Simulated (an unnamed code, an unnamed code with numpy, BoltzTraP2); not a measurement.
# Cu2O (Cuprite): deformation potentials from strained cells

Wanted: volume and shear deformation potentials of Cu2O (Cuprite), with elastic constants from the same runs.

Main program and level: unnamed code; DFT PBEsol, scalar-relativistic, plane waves, PAW.

Experimental background.

For Cu2O, cuprite (literature value for bulk), “Importance of surface oxygen vacancies for ultrafast hot carrier relaxation and transport in Cu2O” (2021, arxiv:2103.03167) quotes earlier work: effective mass (electron mass at CBM (Gamma), isotropic) 0.99 m0 [A second experimental value, 0.98, is listed beside it].

This is a report of a sequence of runs, with most program output left out.

The database entry behind the starting cell differs from later determinations by our own check (0.1 to 0.3 % short, probably kX units), so it need not match the best structure at ambient conditions.

## (1) The starting structure

It takes space group Pn-3m (No. 224, cubic). Conventional cell: a = 4.260 Å, b = 4.260 Å, c = 4.260 Å, α = 90.00°, β = 90.00°, γ = 90.00°. Nearest to Cu lie 2 O at 1.84 Å. O has 4 Cu at 1.84 Å nearest. Farther neighbours and most contacts between anions are not listed.

Structure file:

```cif
data_structure
_symmetry_space_group_name_H-M 'P 1'
_symmetry_Int_Tables_number 1
_cell_length_a 4.2600
_cell_length_b 4.2600
_cell_length_c 4.2600
_cell_angle_alpha 90.000
_cell_angle_beta 90.000
_cell_angle_gamma 90.000
_cell_volume 77.31
loop_
_atom_site_label
_atom_site_type_symbol
_atom_site_fract_x
_atom_site_fract_y
_atom_site_fract_z
_atom_site_occupancy
Cu1 Cu 0.25000 0.25000 0.25000 1
Cu2 Cu 0.25000 0.75000 0.75000 1
Cu3 Cu 0.75000 0.75000 0.25000 1
Cu4 Cu 0.75000 0.25000 0.75000 1
O5 O 0.00000 0.00000 0.00000 1
O6 O 0.50000 0.50000 0.50000 1
```

## (2) Run at the given cell

The cell keeps its given size, so that the results do not carry the functional's error in volume. Symmetry or small forces leave the ions in place.

Input file input.yaml:

```yaml
crystal:
  lattice:
    - [4.26, 0.0, 0.0]
    - [0.0, 4.26, 0.0]
    - [0.0, 0.0, 4.26]
  atoms:
    - { symbol: Cu, position: [0.25, 0.25, 0.25] }
    - { symbol: Cu, position: [0.25, 0.75, 0.75] }
    - { symbol: Cu, position: [0.75, 0.75, 0.25] }
    - { symbol: Cu, position: [0.75, 0.25, 0.75] }
    - { symbol: O, position: [0.0, 0.0, 0.0] }
    - { symbol: O, position: [0.5, 0.5, 0.5] }
kpoints:
  mp_grid: { grid: [8, 8, 8] }
hamiltonian:
  xc: pbesol
scf:
  occupations: { method: gaussian, width: 0.02 }
output:
  forces: true
  stress: true
  eigenvalues: true
  populations: true
```

The run is started by

```
$ dft run input.yaml --threads 4 --pin off --max-ram 16384MiB --backend cpu --events-out ev --progress --plain --runs-dir out
```

The job ended after 2.3 s (4 threads of Arm Neoverse V2, shared host; peak memory 0.45 GiB).

This step gave:

```
free energy                         : -27473.9244 eV
pressure                            : -3.272 GPa
energy per atom                     : -4578.9874 eV
volume per atom                     : 12.88 Å³
VBM k                               : 0, 0, 0
CBM k                               : 0, 0, 0
gap on the ground-state mesh        : 0.4982 eV
direct gap on the ground-state mesh : 0.4982 eV
```

At this level the gap is 0.50 eV on the k-mesh of the self-consistent run, which can miss the band edges.

## (3) Effective masses

The curvature is taken from levels at small steps around each extremum, in 13 directions and at two step lengths.

input.yaml, the sections that differ from step 2:

```yaml
scf:
  occupations: { method: gaussian, width: 0.01 }
  n_extra_bands: 12
output:
  eigenvalues: true
  eigenstates:
    kpoints:
      - [0.0, 0.0, 0.0]
      - [0.005424, 0.0, 0.0]
      - [0.0, 0.005424, 0.0]
      - [0.0, 0.0, 0.005424]
      - [0.003835348, 0.003835348, 0.0]
      - [0.003835348, -0.003835348, 0.0]
      - [0.003835348, 0.0, 0.003835348]
      - [0.003835348, 0.0, -0.003835348]
      [... 151 more points cut here ...]
checkpoint:
  read: start.run
  write: ck
  compress: false
  write_wavefunctions: false
  write_every: 100000
# crystal, kpoints, hamiltonian: as in step 2
```

Wall time 7.3 s (4 threads); peak memory 0.57 GiB; 28 s of CPU time.

This step gave:

```yaml
gap: 0.4982 eV
least_direct_gap_at_the_extrema: 0.4982 eV
```

Principal masses from central differences at 0.008 and 0.03 1/Å; none where several bands meet, where no mass tensor could be fitted or where the gap at the point is too small for a parabola. Band extrema:

```tsv
band	point	k1	k2	k3	valleys in the zone	degeneracy	E - E_VBM (eV)	direct gap there (eV)	m1 (m_e)	m2 (m_e)	m3 (m_e)	DOS mass of one valley (m_e)	conductivity mass (m_e)	non-parabolicity (1/eV)
conduction	Γ	0	0	0	1	1	0.4982	0.4982	0.94	0.94	0.94	0.94	0.94	-
valence	Γ	0	0	0	1	3	0	0.4982	-	-	-	-	-	-
valence	R	-0.5	-0.5	-0.5	1	3	-0.5668	2.936	-	-	-	-	-	-
```

The refined gap is 0.498 eV, within a few meV of the value on the ground-state mesh. The valence top is threefold here, which spin–orbit coupling would split.

## (4) Strained cell: uniform, +0.5 %

Uniform scaling of the cell gives the volume potentials and the stiffness against it.

The cell differs from the one that the last finished run ended in (a 4.260 → 4.281 Å, b 4.260 → 4.281 Å, c 4.260 → 4.281 Å).

Input file input.yaml:

```yaml
crystal:
  lattice:
    - [4.2813, 0.0, 0.0]
    - [0.0, 4.2813, 0.0]
    - [0.0, 0.0, 4.2813]
  atoms:
    - { symbol: Cu, position: [0.25, 0.25, 0.25] }
    - { symbol: Cu, position: [0.25, 0.75, 0.75] }
    - { symbol: Cu, position: [0.75, 0.75, 0.25] }
    - { symbol: Cu, position: [0.75, 0.25, 0.75] }
    - { symbol: O, position: [0.0, 0.0, 0.0] }
    - { symbol: O, position: [0.5, 0.5, 0.5] }
kpoints:
  mp_grid: { grid: [6, 6, 6] }
hamiltonian:
  xc: pbesol
scf:
  occupations: { method: gaussian, width: 0.01 }
  n_extra_bands: 10
output:
  forces: true
  stress: true
  eigenvalues: true
  eigenstates: { kpoints: [[0.0, 0.0, 0.0], [0.0, 0.0, 0.0]] }
  write_potential: true
  volumetric_format: npy
```

The job ended after 1.7 s (4 threads; peak memory 0.42 GiB).

From the run's Fermi level; bands 1 to 44 are filled. Levels at the listed points:

```tsv
k1	k2	k3	band 42 (eV)	band 43 (eV)	band 44 (eV)	band 45 (eV)	band 46 (eV)	band 47 (eV)
0	0	0	-0.2325	-0.2325	-0.2325	0.2323	0.9654	0.9654
0	0	0	-0.2325	-0.2325	-0.2325	0.2323	0.9654	0.9654
```

The pressure is -4.91 GPa.

The run ends at a pressure of -4.91 GPa.

## (5) Strained cell: uniform, -0.5 %

The opposite sign, so that central differences cancel the even orders.

The cell differs from the one that the last finished run ended in (a 4.281 → 4.239 Å, b 4.281 → 4.239 Å, c 4.281 → 4.239 Å).

input.yaml: that of step 4 with these lines changed.

```diff
@@ -2,5 +2,5 @@
   lattice:
-    - [4.2813, 0.0, 0.0]
-    - [0.0, 4.2813, 0.0]
-    - [0.0, 0.0, 4.2813]
+    - [4.2387, 0.0, 0.0]
+    - [0.0, 4.2387, 0.0]
+    - [0.0, 0.0, 4.2387]
   atoms:
```

The job ended after 1.7 s (4 threads; peak memory 0.42 GiB; 5.9 s of CPU time).

From the run's Fermi level; bands 1 to 44 are filled. Levels at the listed points:

```tsv
k1	k2	k3	band 42 (eV)	band 43 (eV)	band 44 (eV)	band 45 (eV)	band 46 (eV)	band 47 (eV)
0	0	0	-0.2666	-0.2666	-0.2666	0.2664	0.8268	0.8268
0	0	0	-0.2666	-0.2666	-0.2666	0.2664	0.8268	0.8268
```

The pressure is -1.45 GPa.

The run ends at a pressure of -1.45 GPa.

## (6) Strained cell: along z, +0.5 %

A stretch along z lowers the symmetry: it can split degenerate edges and shift valleys on the z axis against those on x and y.

The cell differs from the one that the last finished run ended in (a 4.239 → 4.260 Å, b 4.239 → 4.260 Å, c 4.239 → 4.281 Å).

input.yaml: that of step 5 with these lines changed.

```diff
@@ -2,5 +2,5 @@
   lattice:
-    - [4.2387, 0.0, 0.0]
-    - [0.0, 4.2387, 0.0]
-    - [0.0, 0.0, 4.2387]
+    - [4.26, 0.0, 0.0]
+    - [0.0, 4.26, 0.0]
+    - [0.0, 0.0, 4.2813]
   atoms:
```

It took 2.9 s on 4 threads; peak memory 0.46 GiB.

From the run's Fermi level; bands 1 to 44 are filled. Levels at the listed points:

```tsv
k1	k2	k3	band 42 (eV)	band 43 (eV)	band 44 (eV)	band 45 (eV)	band 46 (eV)	band 47 (eV)
0	0	0	-0.2539	-0.2414	-0.2414	0.2413	0.8959	0.9403
0	0	0	-0.2539	-0.2414	-0.2414	0.2413	0.8959	0.9403
```

The run ends at a pressure of -3.82 GPa.

## (7) Strained cell: along z, -0.5 %

The same strain reversed: the difference of the two runs gives the linear term.

The cell differs from the one that the last finished run ended in (c 4.281 → 4.239 Å).

input.yaml: that of step 6 with these lines changed.

```diff
@@ -4,3 +4,3 @@
     - [0.0, 4.26, 0.0]
-    - [0.0, 0.0, 4.2813]
+    - [0.0, 0.0, 4.2387]
   atoms:
```

Wall time 3.4 s (4 threads); peak memory 0.46 GiB.

From the run's Fermi level; bands 1 to 44 are filled. Levels at the listed points:

```tsv
k1	k2	k3	band 42 (eV)	band 43 (eV)	band 44 (eV)	band 45 (eV)	band 46 (eV)	band 47 (eV)
0	0	0	-0.2631	-0.2631	-0.2507	0.2507	0.8473	0.8925
0	0	0	-0.2631	-0.2631	-0.2507	0.2507	0.8473	0.8925
```

The run ends at a pressure of -2.67 GPa.

## (8) Strained cell: shear along [111], +0.5 %

A shear along [111] gives the trigonal potential and C44. The ions follow it, since the sublattices can shift against each other.

The cell differs from the one that the last finished run ended in (c 4.239 → 4.260 Å, α 90.0 → 89.4°, β 90.0 → 89.4°, γ 90.0 → 89.4°).

input.yaml: that of step 7 with these lines changed.

```diff
@@ -2,5 +2,5 @@
   lattice:
-    - [4.26, 0.0, 0.0]
-    - [0.0, 4.26, 0.0]
-    - [0.0, 0.0, 4.2387]
+    - [4.26, 0.0213, 0.0213]
+    - [0.0213, 4.26, 0.0213]
+    - [0.0213, 0.0213, 4.26]
   atoms:
@@ -26 +26,5 @@
   volumetric_format: npy
+relax:
+  adjacent_minimum: "off"
+  f_tol: 0.002
+  max_steps: 30
```

Wall time 10 s (4 threads); peak memory 0.46 GiB.

From the run's Fermi level; bands 1 to 44 are filled. Levels at the listed points:

```tsv
k1	k2	k3	band 42 (eV)	band 43 (eV)	band 44 (eV)	band 45 (eV)	band 46 (eV)	band 47 (eV)
0	0	0	-0.2622	-0.2622	-0.2424	0.2424	0.8914	0.8914
0	0	0	-0.2622	-0.2622	-0.2424	0.2424	0.8914	0.8914
```

## (9) Strained cell: shear along [111], -0.5 %

The cell differs from the one that the last finished run ended in (α 89.4 → 90.6°, β 89.4 → 90.6°, γ 89.4 → 90.6°).

input.yaml: that of step 8 with these lines changed.

```diff
@@ -2,5 +2,5 @@
   lattice:
-    - [4.26, 0.0213, 0.0213]
-    - [0.0213, 4.26, 0.0213]
-    - [0.0213, 0.0213, 4.26]
+    - [4.26, -0.0213, -0.0213]
+    - [-0.0213, 4.26, -0.0213]
+    - [-0.0213, -0.0213, 4.26]
   atoms:
```

The job ended after 10 s (4 threads; peak memory 0.46 GiB).

From the run's Fermi level; bands 1 to 44 are filled. Levels at the listed points:

```tsv
k1	k2	k3	band 42 (eV)	band 43 (eV)	band 44 (eV)	band 45 (eV)	band 46 (eV)	band 47 (eV)
0	0	0	-0.2665	-0.2456	-0.2456	0.2455	0.8945	0.8945
0	0	0	-0.2665	-0.2456	-0.2456	0.2455	0.8945	0.8945
```

The relaxation ends 0.7 meV an atom lower, with a largest force component of 7.2e-5 eV/Å.

## (10) Deformation potentials

Levels of different cells share no zero. Differences between bands need none; single edges are taken against the potential at the nuclei and a deep semicore band.

This step: DFT PBEsol, scalar-relativistic, plane waves, PAW (unnamed code with numpy post-processing).

Numbers from this step:

| Item | Value |
| --- | --- |
| bulk modulus | 115.3 GPa |
| conduction volume potential | -5.621 eV, from the deepest semicore band |
| valence volume potential | -3.347 eV, from the deepest semicore band |
| C11 | 129 GPa |
| C12 | 108.4 GPa |
| C44 | 7.5 GPa |
| shear deformation potential b | -0.832 eV (Bir-Pikus, valence band at Γ) |
| shear deformation potential d | 0.781 eV (Bir-Pikus, valence band at Γ) |
| effective acoustic potentials | 5.62, 4.15 eV, electrons and holes, as the scattering model takes them: the volume part, with a shear part where a uniaxial potential or b and d were obtained; below cubic symmetry the r.m.s. over the strain directions that were run, each counted once |
| volume deformation potential of the gap | -2.273 eV, dE_gap/dlnV |
| pressure coefficient of the gap | 19.7 meV/GPa |

Central differences at +-0.005; hydro per unit volume strain; trig: xy = yz = xz; mean over a degenerate set; potential at the nuclei: smooth potential under a Gaussian of 0.2 Å, mean over atoms; neither reference gives absolute potentials. Deformation, by row:

```tsv
strain	band	point	kx (Å⁻¹)	ky (Å⁻¹)	kz (Å⁻¹)	dE/d(strain), from the electrostatic potential at the nuclei (eV)	the same from the deepest semicore band (eV)	lowest branch less the mean (eV)	highest branch less the mean (eV)
hydro	conduction	Γ	0	0	0	-6.605	-5.621	-	-
hydro	valence	Γ	0	0	0	-4.332	-3.347	0	0
zz	conduction	Γ	0	0	0	-6.599	-5.619	-	-
zz	valence	Γ	0	0	0	-4.323	-3.343	-1.664	0.832
trig	conduction	Γ	0	0	0	0.003	-0.978	-	-
trig	valence	Γ	0	0	0	0.004	-0.978	-1.353	2.707
```

One per cent more volume, by uniform scaling, moves the gap of 0.50 eV by -23 meV.

## (11) Outcome

| Property | Result |
| --- | --- |
| bulk modulus | 115.3 GPa |
| conduction volume potential | -5.621 eV, from the deepest semicore band |
| valence volume potential | -3.347 eV, from the deepest semicore band |
| C11 | 129 GPa |
| C12 | 108.4 GPa |
| C44 | 7.5 GPa |
| shear deformation potential b | -0.832 eV (Bir-Pikus, valence band at Γ) |
| shear deformation potential d | 0.781 eV (Bir-Pikus, valence band at Γ) |
| effective acoustic potentials | 5.62, 4.15 eV, electrons and holes, as the scattering model takes them: the volume part, with a shear part where a uniaxial potential or b and d were obtained; below cubic symmetry the r.m.s. over the strain directions that were run, each counted once |
| volume deformation potential of the gap | -2.273 eV, dE_gap/dlnV |
| pressure coefficient of the gap | 19.7 meV/GPa |

What this shows: The gap changes by -2.27 eV per unit of uniform volume strain, and by 20 meV per GPa of hydrostatic pressure. Uniform shrinking of the cell opens the gap. Differences between bands need no reference. Shifts of a single edge depend on the reference, and neither one used here is absolute. The cell is held at the given size, where this functional leaves a pressure of -3.3 GPa; gaps, masses and elastic constants belong to that cell. Without spin–orbit coupling the valence top is threefold; the coupling would split off one band and change the heavy-hole masses. Heavy hole masses rest on level differences of a few meV, which the changing plane-wave count disturbs at this cutoff; they can be off by a quarter.

Calculation against experiment:

| quantity | measured | PBEsol |
| --- | --- | --- |
| effective mass (band mass at the minimum) (m_e) | 0.99 | 0.94 (-5.1 %) |

Measured values from arxiv:2103.03167 (2021).

How well it matches: The effective mass is off by -5.1 %: good agreement.

[Launcher and loader lines and one remark on files are left out of these logs.]

[Logs are printed without paths, hosts, clocks, repeated set-up lines and the standing remarks that a program may print on its own settings, such as how far it seeks lower states.]

[Hosts, paths, dates, database ids (printed as entryN), source tags and the programs' standing remarks are cut or masked in the printed files.]
